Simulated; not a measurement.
# The substitutional impurity Te_C in SiC (P6_3mc) at charge +1, part 3 of 3

One charge state (+1) of a substitutional impurity in SiC (P6_3mc), run in a cell of 108 host atoms with 1 C taken out and 1 Te put in.

Plane-wave PAW DFT, r2SCAN and PBEsol; relaxation and single points of a defect supercell at fixed charge in a uniform background.

So far. Step 3 (Levels and charges at this geometry): Under r2SCAN at the first k-point of a 2×2×2 shifted mesh, the highest filled state is spin up, spread over 21 of 108 atoms, and the lowest empty one, 0.61 eV above it, is spin down, spread over 63 of 108 atoms.

## 5. One more run at this charge

Level of this step: plane-wave PAW DFT, r2SCAN; relaxation of a defect supercell at fixed charge, one choice changed; PAW set soft_1.

The first relaxation is repeated from another random start, with a change in its input.

qp1_M1.try0/input.yaml

```yaml
crystal:
  lattice:
    - [9.23599493, 0.0, 0.0]
    - [-4.61799746, 7.99860624, 0.0]
    - [0.0, 0.0, 15.1078644]
  atoms:
    - { symbol: Si, position: [0.11111111, 0.22222222, 0.8329854] }
    - { symbol: Si, position: [0.22222222, 0.11111111, 0.3329854] }
[... 5 atom lines left out ...]
    - { symbol: C, position: [0.0, 0.0, 0.37436694] }
[... 41 atom lines left out ...]
    - { symbol: Si, position: [0.55555556, 0.44444444, 0.3329854] }
[... 5 atom lines left out ...]
    - { symbol: C, position: [0.33333333, 0.33333333, 0.37436694] }
[... 1 atom line left out ...]
    - { symbol: C, position: [0.55555556, 0.44444444, 0.20799668] }
[... 3 atom lines left out ...]
    - { symbol: Si, position: [0.55555556, 0.77777778, 0.3329854] }
[... 5 atom lines left out ...]
    - { symbol: C, position: [0.33333333, 0.66666667, 0.37436694] }
[... 1 atom line left out ...]
    - { symbol: C, position: [0.55555556, 0.77777778, 0.20799668] }
[... 9 atom lines left out ...]
    - { symbol: C, position: [0.66666667, 0.0, 0.37436694] }
[... 17 atom lines left out ...]
    - { symbol: Si, position: [0.88888889, 0.77777778, 0.3329854] }
[... 2 atom lines left out ...]
    - { symbol: Si, position: [0.66666667, 0.66666667, 0.49972248] }
[... 2 atom lines left out ...]
    - { symbol: Te, position: [0.66666667, 0.66666667, 0.37436694] }
[... 1 atom line left out ...]
    - { symbol: C, position: [0.88888889, 0.77777778, 0.20799668] }
[... 1 atom line left out ...]
    - { symbol: C, position: [0.77777778, 0.88888889, 0.04152848] }
  host:
    repeats: [3, 3, 1]
    atoms:
      - { symbol: Si, position: [0.33333333, 0.66666667, 0.8329854] }
      - { symbol: Si, position: [0.66666667, 0.33333333, 0.3329854] }
      # ... 10 more atoms of the perfect host
total_charge: 1
basis:
  ecutwfc: 500
  xc_grid: 2
hamiltonian:
  xc: r2scan
  pseudopotentials: { kind: paw, paw: { folder: soft_1 } }
kpoints:
  mp_grid: { grid: [1, 1, 1], shift: [0.25, 0.25, 0.25] }
magnetization:
  spin_polarized: true
  initial_magnetization: 1
  spin_locking: { lock_magnetization: hard }
scf:
  occupations: { method: fixed }
  max_iter: 80
output:
  forces: true
  charged_corrections:
    epsilon: [7.09, 7.09, 7.35]
    static_epsilon: [10.43, 10.43, 10.95]
    defect_position: [0.666667, 0.666667, 0.374367]
relax:
  f_tol: 0.02
  max_steps: 40
  random_displacement: { amplitude: 0.2, seed: 3968 }
```

Run with:

```sh
> dft run input.yaml --threads 4 --pin off --max-ram 15073MiB --backend cpu --events-out ev --progress --plain --runs-dir out
```

Numbers of over 12 decimals in the logs are rounded to 6 here.

The program printed:

```text
[...]
Crystal: 108 atoms, lattice volume = 1116.095 Å³
Basis set: ecut = 500 eV, 28399 PW (Γ), exchange–correlation on 144×144×240 points (8 copies of the dense FFT grid, shifted against one another)
Bands: 330, of which v1, the nominal top of the filled ones, is band 222 counted from 1 (221 counted from 0)
Symmetry: 1 space group operations
k-points: 1
[...]
Starting moments: Σ|m| = 1 μB on 108 of 108 sites
[...]
SCF iter   1: F=—  HF=-54892.510957 eV  |F-HF|=—  |Δ(HF+E_count)|=         —  Δρ=7.65e-2 (↑7.61e-2 ↓7.65e-2)  dr2=3.41e2  dr2_τ=8.26e0  dr2_m=2.60e-2  M=1.000 μB ∫|m|=1.003 μB  β_m=1.20  ethr=3.10e-3  ⟨swp⟩=5.0  Hψ=2262  notcnv=0  defer=208
[...]
SCF iter  12: F=-54807.044492 eV  HF=-54807.044491 eV  |F-HF|=3.68e-7  |Δ(HF+E_count)|=   1.29e-6  Δρ=5.67e-6 (↑5.59e-6 ↓5.67e-6)  dr2=1.04e-6  dr2_τ=6.98e-9  dr2_m=2.15e-8  M=1.000 μB ∫|m|=1.171 μB  ethr=1.99e-9  ⟨swp⟩=4.0  Hψ=1826  notcnv=0
SCF 1 converged in 12 iterations: F = -54807.044492 eV  dr2 = 1.04e-6
[...]
relax step   1: F+E_penalty+E_count = -54807.04449151 eV  Δ(F+E_penalty+E_count) = +0.000e0 eV  max|allowed force component| = 3.520e1 eV/Å  Δτ_max = 0.0000 Å  (12 SCF iters, dr2 threshold 1.00e-5 eV, accepted)
[...]
relax step   2: F+E_penalty+E_count = -54837.39870772 eV  Δ(F+E_penalty+E_count) = -3.035e1 eV  max|allowed force component| = 1.510e1 eV/Å  Δτ_max = 0.1949 Å  (8 SCF iters, dr2 threshold 1.00e-4 eV, accepted)
[...]
relax step   5: F+E_penalty+E_count = -54882.58903327 eV  Δ(F+E_penalty+E_count) = -9.611e-1 eV  max|allowed force component| = 4.001e-1 eV/Å  Δτ_max = 0.1071 Å  (8 SCF iters, dr2 threshold 1.00e-4 eV, accepted)
[...]
relax step  10: F+E_penalty+E_count = -54882.65523590 eV  Δ(F+E_penalty+E_count) = -4.554e-4 eV  max|allowed force component| = 3.255e-2 eV/Å  Δτ_max = 0.0050 Å  (9 SCF iters, accepted)
[...]
relax step  15: F+E_penalty+E_count = -54882.69111110 eV  Δ(F+E_penalty+E_count) = -8.371e-3 eV  max|allowed force component| = 6.392e-2 eV/Å  Δτ_max = 0.0231 Å  (5 SCF iters, dr2 threshold 6.88e-5 eV, accepted)
[...]
relax step  16: F+E_penalty+E_count = -54882.69186448 eV  Δ(F+E_penalty+E_count) = -7.534e-4 eV  max|allowed force component| = 1.501e-2 eV/Å  Δτ_max = 0.0071 Å  (8 SCF iters, accepted)
NSCF: frozen V_eff on 1 k-points
[...]
SCF 17 converged in 2 iterations: F = -54882.691864 eV  dr2 = 4.55e-9
[...]
SCF converged after 2 iterations
[...]
Magnetization: 1.0000 μB (222.0000 up, 221.0000 down)
Absolute magnetization: 1.1536 μB (∫|ρ↑−ρ↓|, with the PAW one-centre terms)
[...]
Per-site moments (μB) at R_I (Å): [(9.967871229283024e-5, 0.774649), (0.00687988, 0.770388), (7.701222358000416e-5, 0.774713), [... 105 left out ...]
Free energy (F): -54882.691864 eV
[...]
Internal energy: -54882.691864 eV  (E = F + TS)
E sigma→0 (E₀):  -54882.691864 eV
Fermi energy:    11.608202 (↑ 11.608202, ↓ 9.453217) eV
[...]
--- Forces (eV/Å), atoms counted from 1 ---
  atom   1  Si     0.00084514    -0.00033341    -0.00189465
  atom   2  Si    -0.00673570    -0.00448635    -0.00091727
  [... 47 atoms left out ...]
  atom  50  Si    -0.00361484     0.00669833     0.00005823
  [... 7 atoms left out ...]
  atom  58  C      0.00070074    -0.00633627     0.00466057
  [... 3 atoms left out ...]
  atom  62  Si     0.00246048     0.00652910     0.00411201
  [... 5 atoms left out ...]
  atom  68  C     -0.00167227    -0.00851806     0.00456805
  [... 1 atom left out ...]
  atom  70  C     -0.00016966     0.00120117    -0.00266152
  [... 9 atoms left out ...]
  atom  80  C     -0.00048164    -0.00818043    -0.00184491
  [... 17 atoms left out ...]
  atom  98  Si     0.00756396     0.01113334     0.00112413
  [... 2 atoms left out ...]
  atom 101  Si     0.00091488     0.00599595     0.00225166
  [... 2 atoms left out ...]
  atom 104  Te    -0.00177335    -0.00477248    -0.00000745
  [... 1 atom left out ...]
  atom 106  C     -0.00294681     0.00012555    -0.00695061
[...]
max |Σ_I F_I| component: 7.29e-3 eV/Å
[...]
--- Band table (eV) ---
[...]
--- Relaxed structure (16 steps of the walk, 16 accepted, 0 SCFs on fresh bases) ---
  F+E_penalty+E_count = -54882.69186448 eV   max|allowed force component| = 1.501e-2 eV/Å
  atoms:
    - { symbol: Si, position: [0.111328, 0.222322, 0.834102] }
    - { symbol: Si, position: [0.225632, 0.113221, 0.332079] }
[...]
- { symbol: Si, position: [0.519408, 0.375760, 0.319147] }
[...]
- { symbol: C, position: [0.553604, 0.442734, 0.202125] }
[...]
- { symbol: Si, position: [0.532114, 0.802616, 0.323604] }
[...]
- { symbol: C, position: [0.327186, 0.667652, 0.375741] }
    [... 1 atom left out ...]
    - { symbol: C, position: [0.552694, 0.781117, 0.203938] }
[...]
- { symbol: C, position: [0.666002, 0.006546, 0.375558] }
    [... 17 atoms left out ...]
    - { symbol: Si, position: [0.936744, 0.804655, 0.323587] }
    [... 2 atoms left out ...]
    - { symbol: Si, position: [0.666195, 0.667801, 0.529380] }
    [... 2 atoms left out ...]
    - { symbol: Te, position: [0.660542, 0.656045, 0.374010] }
    [... 1 atom left out ...]
    - { symbol: C, position: [0.893764, 0.781298, 0.204076] }
    [... 2 atoms left out ...]
```

Run time: 18 min. Hardware: 4 threads of Arm Neoverse V1, shared host; peak memory 4.8 GiB; 72 min of CPU time.

The change under test: another random start. Keys that steer the run, such as step limits, occupations and the start, can differ too, as the input shows.

The steps of the relaxation:

```csv
step,energy less that of the first step (eV),largest force component (eV/Å)
1,0.0000,35.2012
2,-30.3542,15.1039
3,-64.2784,5.5202
4,-74.5834,1.5394
5,-75.5445,0.4001
6,-75.5776,0.3567
7,-75.5777,0.4971
8,-75.6103,0.0388
9,-75.6103,0.0389
10,-75.6107,0.0326
11,-75.6112,0.0538
12,-75.6123,0.0868
13,-75.6206,0.1588
14,-75.6382,0.2622
15,-75.6466,0.0639
16,-75.6474,0.0150
```

The atoms that moved most (Å, from the sites as typed, ahead of the random displacement, the mean shift of all atoms taken out):

```csv
atom,dx,dy,dz,length
Si50,-0.012,-0.551,-0.224,0.595
Si101,-0.005,0.007,0.433,0.434
Si98,0.322,0.213,-0.157,0.417
Si62,-0.327,0.197,-0.156,0.412
C58,-0.006,-0.016,-0.103,0.105
C59,-0.006,-0.042,0.089,0.098
C71,-0.041,0.027,0.081,0.095
C107,0.035,0.031,0.080,0.093
```

With the change (another random start) the relaxation ends 0.001 eV below the first, level with it.

From the caveats of place-levels on the r2SCAN run of this state at a 2×2×2 shifted mesh, each cut to its opening words:

- charge +1 (1 μB): it parts from the run at its places by a charge that spreads by about 3.1 Å along one vector (1.4 Å or more is wide), by its potential at epsilon [7.09, 7.09, [...]
- charge +1 (1 μB): flagged: stability check not made

The relaxation ends 700 meV an atom lower than the displaced start, with a largest force component of 0.015 eV/Å.

## 6. Outcome

```yaml
charge: +1
total_moment: 1.00 μB, locked in the input
energy_gained_in_the_first_finished_relaxation_of_this_state_as_set_up: 21.69 eV, from the randomly displaced start
largest_displacement_from_the_ideal_sites_r2scan: 0.59 Å
neighbours_of_te104_r2scan: Si 2.33, Si 2.34, Si 2.35, Si 2.39, C 3.05, C 3.06, C 3.11, C 3.12 Å
move_of_te104_off_its_site: 0.09 Å
highest_filled_state_at_the_first_k_point: spin up, spread over 21 of 108 atoms
lowest_empty_state_at_the_first_k_point: 0.61 eV above it, spin down, spread over 63 of 108 atoms
```

At charge +1 the cell relaxes by 21.69 eV from its start (a figure that depends in part on that start) in its first finished relaxation; after the last one (r2SCAN) atoms stand up to 0.59 Å from the ideal sites; at the first k-point the highest filled state is spread over 21 of 108 atoms and the lowest empty one lies 0.61 eV above it. place-levels (r2SCAN) holds charge +1 at 1 μB, and puts (+2/+1) at 1.74 eV and (+1/0) at 2.13 eV above the valence top, with a gap of 2.37 eV. The energy fell by 21.688 eV from the randomly displaced start; against the sites as typed, Si98 ends farthest off, by 0.59 Å, once the mean shift is taken out. Under r2SCAN at a 2×2×2 shifted mesh the largest force component on this structure is 0.29 eV/Å, so it isn't at rest in these settings. Against a neutral run at the same places, place-levels reads the difference in charge as wide (3.13 Å where it is widest against the cell, wide from 1.39 Å); the carrier so read can be that of either run. Under r2SCAN the spin or a carrier reads as spread out; as far as it is, those hyperfine couplings shrink as the cell grows and aren't those of a centre alone. With the change (another random start) the relaxation ends 0.001 eV below the first, level with it. What this leaves open: r2SCAN makes the gap too small and tends to spread out bound carriers; spin–orbit coupling, which can matter with heavy atoms, is left out; force components of up to 0.29 eV/Å remain in a run at the final settings.

[Logs are printed without paths, hosts, clocks, repeated set-up lines and the standing remarks that a program may print on its own settings, such as how far it seeks lower states.]

[Hosts, paths, dates, database ids (printed as entryN), source tags and the programs' standing remarks are cut or masked in the printed files.]

[A defect's name tells the site on which it was built; relaxed atoms can leave that site.]

[For some hosts the program warned that the k-mesh of the response run may be too coarse for force constants and the static dielectric constant; such warnings are not shown here.]
